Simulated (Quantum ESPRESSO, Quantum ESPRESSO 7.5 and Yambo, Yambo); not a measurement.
# Excitons of CdTe (F-43m): kernels and approximations

Aim: the absorption spectrum of CdTe (F-43m) with electron-hole interaction, and what each part of the kernel does.

Calculated with Quantum ESPRESSO 7.5 and Yambo 5.3.0; PBE and many-body steps on it, plane waves.

### 1. The structure

It takes space group F-43m (No. 216, cubic). Conventional cell: a = 6.480 Å, b = 6.480 Å, c = 6.480 Å, α = 90.00°, β = 90.00°, γ = 90.00°. Nearest to Cd lie 4 Te at 2.81 Å. Te has 4 Cd at 2.81 Å nearest. Farther neighbours and most contacts between anions are not listed.

The cell and positions come from the Crystallography Open Database and are kept as given unless a step says otherwise. Spin-orbit coupling is left out unless a step names it.

### 2. Empty states on the mesh, 4×4×4 mesh, 305 bands

This step: Quantum ESPRESSO 7.5; DFT, PBE, plane waves, norm-conserving pseudopotentials.

The sums over transitions need many empty states on a uniform mesh; this step solves for them.

pw.in reads:

```
&control
  calculation = 'nscf'
  prefix = 'x'
  outdir = 'o'
  pseudo_dir = 'pseudo'
/
&system
  ibrav = 0
  nat = 2
  ntyp = 2
  ecutwfc = 94.0
  nbnd = 305
  force_symmorphic = .true.
/
&electrons
  conv_thr = 1e-9
  electron_maxstep = 80
  diago_full_acc = .true.
  diago_thr_init = 5e-6
/
ATOMIC_SPECIES
  Cd 112.41 Cd.upf
  Te 127.6 Te.upf
CELL_PARAMETERS angstrom
  0.0000000000 3.2400000000 3.2400000000
  3.2400000000 0.0000000000 3.2400000000
  3.2400000000 3.2400000000 0.0000000000
ATOMIC_POSITIONS crystal
  Cd 0.0000000000 0.0000000000 0.0000000000
  Te 0.2500000000 0.2500000000 0.2500000000
K_POINTS automatic
  4 4 4 0 0 0
```

Command:

```console
> OMP_NUM_THREADS=1 mpirun -n 4 pw.x -nk 4 -in pw.in > pw.out
```

What it wrote:

```text
Program PWSCF v.7.5 starts

     This program is part of the open-source Quantum ESPRESSO suite
     for quantum simulation of materials; please cite
         "P. Giannozzi et al., J. Phys.:Condens. Matter 21 395502 (2009);
         "P. Giannozzi et al., J. Phys.:Condens. Matter 29 465901 (2017);
         "P. Giannozzi et al., J. Chem. Phys. 152 154105 (2020);
     in publications or presentations arising from this work. More details at

     Atomic positions and unit cell read from directory:
     o/x.save/

     Message from routine setup:
[...]
-150.4559-100.4824-100.4824-100.4824 -93.9054 -54.9603 -54.9602 -54.9602
[...]
50.0998  50.9654  50.9654  51.3953  52.8916  52.8916  53.7707  54.0719
     [... 27 further rows ...]
   147.4669 147.4669 147.6547 147.6547 147.8147 148.5748 150.0272 150.3457
   150.3457

          k = 0.3536 0.0000 0.0000 (  7059 PWs)   bands (ev):

     [... further k-points ...]

     highest occupied, lowest unoccupied level (ev):     8.2696    9.0401

     XML data file, pseudopotentials, collected wavefunctions

=------------------------------------------------------------------------------=
   JOB DONE.
=------------------------------------------------------------------------------=
```

Wall time 68 s (4 MPI ranks of Arm Neoverse V1, shared host); peak memory 0.96 GiB; 4.6 min of CPU time.

This step gave:

- gap: 0.7705 eV
- k of the valence top: 0, 0, 0
- k of the conduction bottom: 0, 0, 0
- least direct gap: 0.7705 eV
- k points computed: 8
- lowest point of the top converged band, above the valence top: 137.2128 eV

On this mesh the gap is 0.770 eV.

The density comes from a self-consistent run that is not shown.

### 3. Conversion and set-up

This step: Yambo 5.3.0; conversion and set-up on PBE, plane waves, norm-conserving pseudopotentials.

The states are converted to the many-body program's format and the q mesh is built.

Command:

```console
> (cd o/x.save; p2y > p2y.log; mv SAVE ../..); yambo > setup.log
```

What it wrote:

```text
 Yambo, version 5.3.0

 [02] CORE Variables Setup
 =========================

  [02.01] Unit cells
  ==================

  Cell kind             :  FCC
  Atoms in the cell     :  Cd  Te
  number of Cd atoms    :  1
  number of Te atoms    :  1

  List of atomic masses
  Mass of Cd    :  112.4100
  Mass of Te    :  127.6000

  List of atomic coordinates    : [cc]
  Cd1       :  0.000000  0.000000  0.000000  order 1
  Te1       :  3.061356  3.061356  3.061356  order 2

  Alat factors          :  6.122713  6.122713  6.122713 [a.u.]
  Direct lattice volume :  459.0517 [a.u.]
[...]
==========================================

 IBZ Q-points                                      :   8
 BZ  Q-points                                      :   64

 K/Q-points units:
 rlu = crystal or reduced units; cc = cartesian coordinates; iku = interal k-units

 Q [1]          [rlu]:  0.000000  0.000000  0.000000
 Q [2]          [rlu]: -0.71308E-17 -0.71308E-17  0.25000
 Q [3]          [rlu]:  0.14262E-16  0.14262E-16 -0.50000
[...]
Q [7]          [rlu]:  0.42627E-17 -0.50000     -0.50000
 Q [8]          [rlu]:  0.250000 -0.500000 -0.250000

  [03.01] X indexes
  =================

   [03.01.01] Sigma indexes
   ========================

 [06] Game Over & Game summary
```

### 4. Screening and self-energy, 4×4×4 mesh, 305 bands, screening to 210.9 eV

Now the one-shot GW correction: screening in the RPA, then the self-energy of the levels asked for.

This step: G0W0 on PBE, plane waves, norm-conserving pseudopotentials.

gw1.in reads:

```
HF_and_locXC
gw0
dyson
ppa
em1d
rim_cut
RandQpts= 1000000
RandGvec= 1 RL
EXXRLvcs= 94 Ry
VXCRLvcs= 376 Ry
Chimod= "HARTREE"
% BndsRnXp
 1 | 305 |
%
NGsBlkXp= 15.5 Ry
% LongDrXp
 1 | 1 | 1 |
%
% GbndRnge
 1 | 305 |
%
DysSolver= "n"
ExtendOut
PPAPntXp= 27.21138 eV
% QPkrange
 1 | 1 | 21 | 24 |
%
```

Command:

```console
> OMP_NUM_THREADS=1 mpirun -n 4 yambo -F gw1.in -J gw1 -C gw1 > gw1.log
```

What it wrote:

```text
 Yambo, version 5.3.0

 [02] CORE Variables Setup
 =========================

  [... cell, symmetries and grids as in the set-up ...]

  [02.05] Energies & Occupations
  ==============================

  [X] === General ===
  [X] Electronic Temperature                        :  0.000000  0.000000 [eV K]
  [X] Bosonic    Temperature                        :  0.000000  0.000000 [eV K]
  [X] Finite Temperature mode                       : no
  [X] El. density                                   :  0.64683E+24 [cm-3]
[...]
Sx RL components                                 :   7239

   QP @ state[ 1 ] K range                          :  1  1
   QP @ state[ 1 ] b range                          :  21  24
   GF energies kind                                 : Perdew, Burke & Ernzerhof(X)+Perdew, Burke & Ernzerhof(C)
   GF WF`s kind                                     : Perdew, Burke & Ernzerhof(X)+Perdew, Burke & Ernzerhof(C)
   Xs energies kind                                 : Perdew, Burke & Ernzerhof(X)+Perdew, Burke & Ernzerhof(C)
   Xs WF`s kind                                     : Perdew, Burke & Ernzerhof(X)+Perdew, Burke & Ernzerhof(C)

 [11] Game Over & Game summary
```

Numbers from this step:

```
G0W0 gap on the points computed              : 1.560 eV
starting gap on the mesh                     : 0.7705 eV
k of the valence top                         : 0, 0, 0
k of the conduction bottom                   : 0, 0, 0
least direct G0W0 gap on the computed points : 1.560 eV
```

The gap on the mesh goes from 0.77 eV to 1.56 eV, a correction of +0.79 eV.

The gap opens by 0.789 eV; the next steps shift the empty bands rigidly by 0.789 eV.

### 5. Excitons

Optical absorption needs the electron-hole interaction, solved here in a basis of vertical transitions on the mesh.

This step: Bethe-Salpeter equation on PBE with a scissors shift, plane waves, norm-conserving pseudopotentials.

bse3.in reads:

```
optics
bss
bse
em1s
dipoles
rim_cut
RandQpts= 1000000
RandGvec= 1 RL
Chimod= "HARTREE"
BSKmod= "SEX"
BSEmod= "resonant"
BSSmod= "d"
BSENGexx= 30 Ry
BSENGBlk= 6 Ry
% BSEQptR
 1 | 1 |
%
% BSEBands
 20 | 27 |
%
% BEnRange
 0 | 7 | eV
%
% BDmRange
 0.1 | 0.1 | eV
%
BEnSteps= 141
% BLongDir
 1 | 0 | 0 |
%
% BndsRnXs
 1 | 153 |
%
NGsBlkXs= 6 Ry
% LongDrXs
 1 | 1 | 1 |
%
% KfnQP_E
 0.789 | 1.0 | 1.0 |
%
WRbsWF
```

Command:

```console
> OMP_NUM_THREADS=1 mpirun -n 4 yambo -F bse3.in -J bse3 -C bse3 > bse3.log
```

What it wrote:

```text
 Yambo, version 5.3.0

 [02] CORE Variables Setup
 =========================

  [... cell, symmetries and grids as in the set-up ...]

  [02.05] Energies & Occupations
  ==============================

  [X] === General ===
  [X] Electronic Temperature                        :  0.000000  0.000000 [eV K]
  [X] Bosonic    Temperature                        :  0.000000  0.000000 [eV K]
  [X] Finite Temperature mode                       : no
  [X] El. density                                   :  0.64683E+24 [cm-3]
  [X] Fermi Level                                   :  8.269562 [eV]

  [X] === Gaps and Widths ===
  [X] Conduction Band Min                           :  0.770493 [eV]
  [X] Valence Band Max                              :  0.000000 [eV]
  [X] Filled Bands                                  :  22
  [X] Empty Bands                                   :   23  305
  [X] Direct Gap                                    :  0.770493 [eV]
  [X] Direct Gap localized at k                     :  1
  [X] Indirect Gap                                  :  0.770493 [eV]
  [X] Indirect Gap between kpts                     :  1  1
  [X] Last valence band width                       :  2.192418 [eV]
  [X] 1st conduction band width                     :  3.488558 [eV]

 [03] Transferred momenta grid and indexing
 ==========================================

 [BZ sampling] Q-grid is User defined and/or read from the database

 IBZ Q-points                                      :   8
 BZ  Q-points                                      :   64

 K/Q-points units:
 rlu = crystal or reduced units; cc = cartesian coordinates; iku = interal k-units

 Q [1]          [rlu]:  0.000000  0.000000  0.000000
 Q [2]          [rlu]: -0.71308E-17 -0.71308E-17  0.25000
 Q [3]          [rlu]:  0.14262E-16  0.14262E-16 -0.50000
 Q [4]          [rlu]: -0.21313E-17  0.25000      0.25000
 Q [5]          [rlu]: -0.78397E-17  0.25000      0.50000
 Q [6]          [rlu]:  0.14262E-16  0.25000     -0.25000
 Q [7]          [rlu]:  0.42627E-17 -0.50000     -0.50000
 Q [8]          [rlu]:  0.250000 -0.500000 -0.250000

  [03.01] X + BSE indexes
  =======================

   [03.01.01] Sigma indexes
   ========================

 [04] Coloumb potential Random Integration (RIM)
 ===============================================

  [04.01] RIM initialization
  ==========================

  * Diagonal components only detected *

  8 x (sBL volume)        :  0.067544 [a.u.]
  sBZ random points       :  1000000
  Points outside the sBZ  :   7968281
  RL volume               :  0.540354 [a.u.]
  Integrated volume       :  0.542504 [a.u.]

  [04.02] RIM integrals
  =====================

  Gamma point sphere radius             :  0.073872 [a.u.]
  Points outside the sphere             :   800476
  [Int_sBZ(q=0) 1/q^2]*(Vol_sBZ)^(-1/3) =:  7.776341
                                 should be <:  7.795600

  Summary of Coulomb integrals for non-metallic bands |Q|[au] RIM/Bare

  Q [1] 0.100000E-4 0.997530 * Q [2] 0.222181 1.068569
  Q [4] 0.256552 1.068679 * Q [6] 0.362820 1.030574
  Q [5] 0.425444 1.023203 * Q [3] 0.444362 1.020753
  Q [7] 0.513105 1.016896 * Q [8] 0.573668 1.013852

 [WARNING] [Xs] User bands 1-153 break level degeneracy

 [05] External/Internal QP corrections
 =====================================

 [QP_apply] Action to be applied: USER defined scissor

  [05.01]  QP corrections report
  ==============================

  [K+QP] === General ===
  [K+QP] Electronic Temperature                     :  0.000000  0.000000 [eV K]
  [K+QP] Bosonic    Temperature                     :  0.000000  0.000000 [eV K]
  [K+QP] Finite Temperature mode                    : no
  [K+QP] El. density                                :  0.64683E+24 [cm-3]
  [K+QP] Fermi Level                                :  0.000000 [eV]

  [K+QP] === Gaps and Widths ===
  [K+QP] Conduction Band Min                        :  1.559493 [eV]
  [K+QP] Valence Band Max                           :  0.000000 [eV]
  [K+QP] Filled Bands                               :  22
  [K+QP] Empty Bands                                :   23  305
  [K+QP] Direct Gap                                 :  1.559493 [eV]
  [K+QP] Direct Gap localized at k                  :  1
  [K+QP] Indirect Gap                               :  1.559493 [eV]
  [K+QP] Indirect Gap between kpts                  :  1  1
  [K+QP] Last valence band width                    :  2.192418 [eV]
  [K+QP] 1st conduction band width                  :  3.488558 [eV]

  [coarse-grid] Minimum Bare Gap        [ev]:  0.770493
  [coarse-grid] Minimum Gap Correction  [ev]:  0.789000

  Eqp @ K [1]
  -158.7255 -108.7520 -108.7520 -108.7520 -102.1750  -63.2298  -63.2298  -63.2298
  -36.02678 -36.02678 -36.02678 -36.01889 -36.01889 -11.17550  -8.28099  -8.28099
   -8.2810      -8.0207      -8.0207     -0.16144E-08 -0.37043E-09   0.0000       1.5595       5.4091
    5.40905   5.40905   8.25176  10.26199  10.26199  10.86845  10.86845  10.86845
   13.33289  19.79256  19.79256  19.79256  22.25077  22.25077  22.25077  23.38317
   23.38317  23.38317  24.10582  24.10582  26.45702  27.36139  27.36139  27.36139
  Eqp @ K [2]
[...]
Eqp @ K [3]
[...]
Eqp @ K [4]
[...]
Eqp @ K [5]
[...]
[... 2 further k-points ...]
  Eqp @ K [8]
[...]
6.36189   7.10893  10.44853  12.07404  12.08495  12.38263  14.51266  15.56891
   15.85516  15.99213  16.85037  17.78780  18.01950  19.72613  20.53112  21.02452
   21.42332  21.97111  22.46804  22.53121  23.00057  23.98766  27.29459  27.41713

 [06] Dipoles
 ============

  [06.01] Setup: observables and procedures
  =========================================

  [WARNING] [r,Vnl^pseudo] included in position and velocity dipoles.

  [WARNING] In case H contains other non local terms, these are neglected

 [07] Static Dielectric Matrix
 =============================

 [WR./bse3//ndb.em1s]------------------------------------------------------------
  Brillouin Zone Q/K grids (IBZ/BZ)                :    8   64    8   64
  RL vectors                                       :   8363 [WF]
  Coulomb cutoff potential                         : none
  Electronic Temperature                           :  0.000000 [K]
  Bosonic    Temperature                           :  0.000000 [K]
  Static diel. fun.  energies                      : Perdew, Burke & Ernzerhof(X)+Perdew, Burke & Ernzerhof(C)
  wavefunctions                                    : Perdew, Burke & Ernzerhof(X)+Perdew, Burke & Ernzerhof(C)
  Global Gauge                                     : length
  X matrix size                                    :  137
  X band range                                     :    1  153
  X e/h energy range                               : -1.000000 -1.000000 [eV]
  X Time ordering                                  : T
  X Hxc Kernel                                     : HARTREE
  X Drude frequency                                :  0.000000  0.000000
  X poles                                          :  100.0000 [o/o]
  RL vectors in the sum                            :   8363
  [r,Vnl] included                                 : yes
  Field direction                                  :  0.577350E-5  0.577350E-5  0.577350E-5
  BZ energy Double Grid                            : no
  BZ energy DbGd points                            : 0
  BZ Q point size factor                           : -1.000000
  X Optical Averaged directions                    : none

 [08] Bethe Salpeter Equation driver
 ===================================

  [08.01] Bethe Salpeter Equation @q1
  ===================================

   [08.01.01] Transition pre-analysis @q1
   ======================================

   [08.01.02] Transition Groups build-up @q1
   =========================================

   [BSK] Transition groups (total):  16
   [BSK] Size (resonant):   960
   [BSK]         (total):   960
   [BSK] N. of matrices :  1

   [08.01.03] Loading Dipoles @q1
   ==============================

   [08.01.04] Independent Particles properties @q1
   ===============================================

   ==========================================================

   [BSE] Exchange components :  1291
   [BSE] Correlation components :   137   459

    [08.01.05.01] Screened interaction header I/O
    =============================================

    [08.01.05.02] Main kernel loop
    ==============================

    [08.01.05.03] Wave-Function Phases
    ==================================

    [BSE] WF phases found       :  54.10156 [o/o]

   [08.01.06] BSE solver(s) @q1
   ============================

   [08.01.07] Diago Solver @q1
   ===========================

 [11] Game Over & Game summary
```

Numbers from this step:

| Item | Value |
| --- | --- |
| transitions in the window | 960 |
| direct gap of the transition levels | 1.559 eV |
| lowest state | 1.475 eV |
| first strong exciton (over a fiftieth of the strongest listed) | 1.475 eV |
| binding of the lowest state below the direct gap | 0.08432 eV |
| Coulomb term of one mesh cell | 0.1007 eV |

The binding is 0.84 times the screened Coulomb term of one mesh cell (0.10 eV), so it is not shown settled.

The lowest state lies at 1.475 eV, 0.084 eV under the direct gap.

Lines within 3 meV are set at the lowest of them, and the highest group, which the list may cut short, is left out. Exciton lines, with heights relative to the strongest:

```tsv
position (eV)	lines merged	strength, relative
1.475	3	100
3.032	3	77
3.101	3	0.0
3.124	2	0.0
3.147	8	0.5
```

The ε₂ has structure finer than the step of the table below, so its rows give means over 0.25 eV, whole bins alone (the curve runs from 0 to 7 eV). Peaks (eV: height): BSE 1.500: 69.0, 3.050: 55.8, 4.600: 33.6; no electron-hole interaction 1.550: 62.0, 3.200: 40.7, 4.750: 24.4, 5.150: 39.4, 6.400: 12.9.

Field along x; broadening 0.1 eV; transition window only. Limits: finite bands, cutoff and mesh; no spin-orbit coupling; exciton not shown settled in the k mesh. ε₂ against photon energy; means over each step:

```tsv
photon energy (eV)	BSE	no electron-hole interaction
0.25	0.605	0.467
0.50	0.911	0.677
0.75	1.57	1.10
1.00	3.54	2.21
1.25	15.7	7.16
1.50	50.7	40.4
1.75	10.9	18.1
2.00	3.39	3.79
2.25	2.33	1.98
2.50	2.97	1.81
2.75	8.43	2.85
3.00	39.7	10.6
3.25	16.8	33.0
3.50	5.03	14.2
3.75	2.23	3.35
4.00	2.07	2.00
4.25	3.77	2.24
4.50	18.5	5.47
4.75	20.4	19.6
5.00	17.4	21.1
5.25	7.63	28.1
5.50	3.79	9.00
5.75	2.28	3.08
6.00	2.13	2.53
6.25	6.42	6.39
6.50	5.29	8.28
6.75	5.20	7.90
```

(Part 1 of 3 ends here.)

[Paths, hosts, dates, memory and timing lines, banners, echoed tables and standing remarks are left out of the program output.]

[Logs are printed without paths, hosts, clocks, repeated set-up lines and the standing remarks that a program may print on its own settings, such as how far it seeks lower states.]

[Runs of the session that timed out or met a known fault of the program may be left out.]

[Hosts, paths, dates, database ids (printed as entryN), source tags and the programs' standing remarks are cut or masked in the printed files.]
